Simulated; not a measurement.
# SiO2: band edges, effective masses and transport

Aim: where do the bands of SiO2 have their extrema, how heavy are electrons and holes, and what Seebeck coefficient follows?

Program: an electronic-structure code. Level of theory: DFT PBEsol, scalar-relativistic, plane waves, PAW; PAW set soft_1. Results are calculated unless marked as measured.

**1. The structure**

Symmetry: Ama2, No. 40, orthorhombic system. The conventional cell has a = 8.277 Å, b = 8.809 Å, c = 4.962 Å, α = 90.00°, β = 90.00°, γ = 90.00°. Si has 4 O at 1.61 Å nearest. O has 2 Si at 1.61 Å nearest. Nearest to O lie 2 Si at 1.61 Å. Nearest to O lie 2 Si at 1.61 Å. Farther neighbours and most contacts between anions are not listed.

**2. A first look on a coarse mesh**

A cheap first run: it tells metal from semiconductor and sets the mesh and the occupations of what follows.

File input.yaml:

```yaml
crystal:
  lattice:
    - [8.27706003, 0.0, 0.0]
    - [0.0, 4.40433797, 2.4810154021]
    - [0.0, -4.40433797, 2.4810154021]
  atoms:
    - { symbol: Si, position: [0.93732906, 0.66867348, 0.34023657] }
    - { symbol: Si, position: [0.43732906, 0.34023657, 0.66867348] }
    - { symbol: Si, position: [0.56267094, 0.66867348, 0.34023657] }
    - { symbol: Si, position: [0.06267094, 0.34023657, 0.66867348] }
    - { symbol: O, position: [0.0, 0.60341678, 0.60341678] }
    - { symbol: O, position: [0.54331973, 0.03192788, 0.46532553] }
    - { symbol: O, position: [0.25, 0.26123199, 0.57361252] }
    - { symbol: O, position: [0.45668027, 0.46532553, 0.03192788] }
    - { symbol: O, position: [0.75, 0.57361252, 0.26123199] }
    - { symbol: O, position: [0.04331973, 0.46532553, 0.03192788] }
    - { symbol: O, position: [0.5, 0.60341678, 0.60341678] }
    - { symbol: O, position: [0.95668027, 0.03192788, 0.46532553] }
kpoints:
  mp_grid: { grid: [2, 4, 4] }
hamiltonian:
  xc: pbesol
  pseudopotentials: { kind: paw, paw: { folder: soft_1 }, xc_functional: pbe }
scf:
  occupations: { method: gaussian, width: 0.1 }
output:
  forces: true
  stress: true
  eigenvalues: true
basis:
  ecutwfc: 600.0
```

Launch:

```bash
> dft run input.yaml --threads 8 --pin off --max-ram 16384MiB --backend cpu --events-out ev --progress --plain --runs-dir out
```

Numbers of over 12 decimals in the logs are rounded to 6 here.

Log:

```text
Engine: dft, aarch64-unknown-linux-gnu
Pseudopotentials: kind: paw
Pseudopotential: Si, paw, valence charge 4, recommended cutoff 420 eV (normal), soft_1/Si.paw
Pseudopotential: O, paw, valence charge 6, recommended cutoff 420 eV (normal), soft_1/O.paw
Functional definition: PBEsol
  exchange = pbesol_x
  correlation = pbesol_c
Crystal: 12 atoms, lattice volume = 180.891 Å³
Basis set: ecut = 600 eV, 6057 PW (Γ), exchange–correlation on 144×90×90 points (8 copies of the dense FFT grid, shifted against one another)
Bands: 44, of which v1, the nominal top of the filled ones, is band 32 counted from 1 (31 counted from 0)
Symmetry: 4 space group operations
Space group: Ama2 (ITA 40), of the structure as read, at distance tolerance 5.7e-5 Å
k-points: 14 of 32 (time reversal used)
Non-local potential: Si, projectors of the file, l = 0: 2, l = 1: 2, l = 2: 1
Non-local potential: O, projectors of the file, l = 0: 2, l = 1: 2, l = 2: 1
PAW form: soft (Blöchl's): semilocal exchange-correlation on the pseudo side does not see the compensation charge
PAW frozen core: Si, regenerated for the run's functional, and the local potential with it (the file was generated under x = pbe(κ = 0.804, μ = 0.219515), c = pbe(β = 0.066725))
PAW frozen core: O, regenerated for the run's functional, and the local potential with it (the file was generated under x = pbe(κ = 0.804, μ = 0.219515), c = pbe(β = 0.066725))
PAW one-centre angular grid: Si, 110 points (default); XC on 64 Gauss nodes
PAW one-centre angular grid: O, 110 points (default); XC on 64 Gauss nodes
Initial density: superposition of atomic densities (chi_scale 0.1, normalization cell, long waves kept (reshape's long-wave potential 0.01 eV rms))
Initial wavefunctions: pseudopotential atomic-orbital guess
Functional: x = pbesol(κ = 0.804, μ = 0.123457), c = pbesol(β = 0.046)
SCF iter   1: F=—  HF=-6992.801483 eV  |F-HF|=—  |Δ(HF+E_count)|=         —  Δρ=1.15e-1  dr2=2.20e1  ethr=3.10e-3  ⟨swp⟩=7.4  Hψ=3214  notcnv=0  defer=10
preconditioner: auto → Resta (q_TF=auto, 2.294 Å⁻¹)  ε∞=2.5  [insulator: Δε(μ)=7.274 eV  Ē_g=17.894 eV  σ=0.100 eV  W_gap=1.00  n_scr=36 (ndim 8)  ℏωp=22.1 eV  f_vac=0.150  D(μ)=0.00/eV (n_scr^D=0)  ε∞_Penn≈2.5]
SCF iter   2: F=—  HF=-6986.689343 eV  |F-HF|=—  |Δ(HF+E_count)|=    6.11e0  Δρ=4.05e-2  dr2=1.23e0  ethr=3.10e-3  ⟨swp⟩=4.9  Hψ=1755  notcnv=0  defer=73
SCF iter   3: F=—  HF=-6986.541791 eV  |F-HF|=—  |Δ(HF+E_count)|=   1.48e-1  Δρ=1.92e-2  dr2=3.93e-1  ethr=1.92e-3  ⟨swp⟩=2.0  Hψ=637  notcnv=0  defer=31
automatic band count: iteration 3 solves 41 bands in place of 44: the levels show a gap, and the empty bands left out lie too high to hold charge; the band table lists the bands solved (type scf.n_extra_bands for more)
SCF iter   4: F=—  HF=-6986.531669 eV  |F-HF|=—  |Δ(HF+E_count)|=   1.01e-2  Δρ=1.59e-3  dr2=5.30e-3  ethr=6.14e-4  ⟨swp⟩=3.0  Hψ=1086  notcnv=0  defer=31
SCF iter   5: F=—  HF=-6986.541500 eV  |F-HF|=—  |Δ(HF+E_count)|=   9.83e-3  Δρ=5.92e-4  dr2=4.37e-4  ethr=8.28e-6  ⟨swp⟩=2.1  Hψ=1010  notcnv=0  defer=40
SCF iter   6: F=—  HF=-6986.541888 eV  |F-HF|=—  |Δ(HF+E_count)|=   3.87e-4  Δρ=3.44e-4  dr2=1.54e-4  ethr=6.82e-7  ⟨swp⟩=2.1  Hψ=984  notcnv=0  defer=27
automatic band count: iteration 6 solves 40 bands in place of 41: the levels show a gap, and the empty bands left out lie too high to hold charge; the band table lists the bands solved (type scf.n_extra_bands for more)
SCF iter   7: F=—  HF=-6986.541916 eV  |F-HF|=—  |Δ(HF+E_count)|=   2.81e-5  Δρ=8.68e-5  dr2=1.11e-5  ethr=2.41e-7  ⟨swp⟩=2.0  Hψ=922  notcnv=0  defer=27
SCF iter   8: F=—  HF=-6986.542038 eV  |F-HF|=—  |Δ(HF+E_count)|=   1.22e-4  Δρ=1.21e-5  dr2=3.02e-7  ethr=1.74e-8  ⟨swp⟩=2.0  Hψ=858  notcnv=0  defer=27
SCF iter   9: F=-6986.542040 eV  HF=-6986.542040 eV  |F-HF|=3.08e-8  |Δ(HF+E_count)|=   1.62e-6  Δρ=1.76e-6  dr2=6.67e-9  ethr=1.56e-10  ⟨swp⟩=13.7  Hψ=3357  notcnv=0
SCF 1 converged in 9 iterations: F = -6986.542040 eV  dr2 = 6.67e-9
  greatest PAW one-centre occupation: 0.859 electrons in one spin orbital (limit 2), on the O atom at site 10 (counted from 0), in its partial waves of l = 0
SCF converged after 9 iterations
Free energy (F): -6986.542040 eV
Harris-Foulkes:  -6986.542040 eV  (|F-HF|=3.08e-8)
Internal energy: -6986.542040 eV  (E = F + TS)
E sigma→0 (E₀):  -6986.542040 eV
Fermi energy:    3.623868 eV
--- Per-component energies (eV) ---
  E_band       = -387.207455
  E_kinetic    = 1551.785885
  E_local      = -4713.994434  (includes V_loc(G=0)·N_el)
  E_nonlocal   = 512.149852
  E_hartree    = 1775.683356
  E_xc         = -793.703282
  E_vxc        = -922.607025  (∫ρ·V_xc dr)
  E_paw        = -3257.165898  (= ΣΔE_a)
  E_vpaw       = -365.909192  (= ΣTr[D̂ρ^β])
  E_aug_tail   = 0.001630  (compensation charges beyond the density's cutoff)
  E_ewald      = -2061.707695
  E_core_change = 0.408546  (= ΣΔE_core)
  E_smearing   = -0.000000  (= −TS)
  E_closure    = 0.000000  (closes the sum)
  Σ components = -6986.542040   (vs F -6986.542040, Δ=0.00e0)
--- Forces (eV/Å), atoms counted from 1 ---
  atom   1  Si    -0.00448346     0.00551115    -0.00167970
  atom   2  Si    -0.00448346    -0.00551115    -0.00167970
  atom   3  Si     0.00448346     0.00551115    -0.00167970
  atom   4  Si     0.00448346    -0.00551115    -0.00167970
  atom   5  O      0.00000000     0.00000000     0.15116307
  atom   6  O      0.11362155     0.10547107    -0.00635555
  atom   7  O      0.00000000     0.00202168    -0.13510902
  atom   8  O     -0.11362155    -0.10547107    -0.00635555
  atom   9  O      0.00000000    -0.00202168    -0.13510902
  atom  10  O      0.11362155    -0.10547107    -0.00635555
  atom  11  O      0.00000000     0.00000000     0.15116307
  atom  12  O     -0.11362155     0.10547107    -0.00635555
  max |Σ_I F_I| component: 3.29e-5 eV/Å
--- Stress (GPa, compression-positive) ---
        2.284797       0.000000      -0.000000
        0.000000       2.224210       0.000000
       -0.000000       0.000000       2.505063
  P = ⅓ Tr σ = 2.3380 GPa (23.380 kbar)
--- Band table (eV; the first three rows and the last of 14) ---
  k-point 0: bands = [... 28 lower, 0.0403, 0.4127, 0.6262, 0.7331, 6.5146, 8.8022, 9.4813, 9.7128, ... 4 higher]
  k-point 1: bands = [... 28 lower, 0.0372, 0.3711, 0.4489, 0.6540, 7.3128, 9.4153, 9.6907, 9.8845, ... 4 higher]
  k-point 2: bands = [... 28 lower, -0.0473, 0.1202, 0.2828, 0.5968, 8.7349, 9.2537, 10.0548, 10.1255, ... 4 higher]
  k-point 13: bands = [... 28 lower, 0.1870, 0.1870, 0.4453, 0.4453, 9.1220, 9.1220, 9.5601, 9.5601, ... 4 higher]
```

Elapsed: 2.2 s, on 8 threads of Arm Neoverse V2, shared host; peak memory 0.8 GiB.

In the SCF lines HF is the Harris–Foulkes energy and dr2 the Hartree energy of the density residual, in eV; the loop may stop once dr2 is under the threshold and the program's other checks hold. Hψ counts applications of the Hamiltonian.

A gap read on the k-mesh alone can miss the band edges.

Numbers from this step:

```
free energy                         : -6986.5420 eV
pressure                            : 2.338 GPa
energy per atom                     : -582.2118 eV
volume per atom                     : 15.07 Å³/atom
VBM k                               : 0, 0, 0
CBM k                               : 0, 0, 0
gap on the ground-state mesh        : 5.781 eV
direct gap on the ground-state mesh : 5.781 eV
```

Force by atom:

```csv
atom,x (eV/Å),y (eV/Å),z (eV/Å),size
Si1,-0.004,0.006,-0.002,0.007
Si2,-0.004,-0.006,-0.002,0.007
Si3,0.004,0.006,-0.002,0.007
Si4,0.004,-0.006,-0.002,0.007
O5,0.000,0.000,0.151,0.151
O6,0.114,0.105,-0.006,0.155
O7,0.000,0.002,-0.135,0.135
O8,-0.114,-0.105,-0.006,0.155
O9,0.000,-0.002,-0.135,0.135
O10,0.114,-0.105,-0.006,0.155
O11,0.000,0.000,0.151,0.151
O12,-0.114,0.105,-0.006,0.155
```

The cell starts compressed (2.3 GPa), and the mesh shows a gap of 5.78 eV.

[end of part 1 of 4]

[Launcher and loader lines and one remark on files are left out of these logs.]

[Logs are printed without paths, hosts, clocks, repeated set-up lines and the standing remarks that a program may print on its own settings, such as how far it seeks lower states.]

[Hosts, paths, dates, database ids (printed as entryN), source tags and the programs' standing remarks are cut or masked in the printed files.]
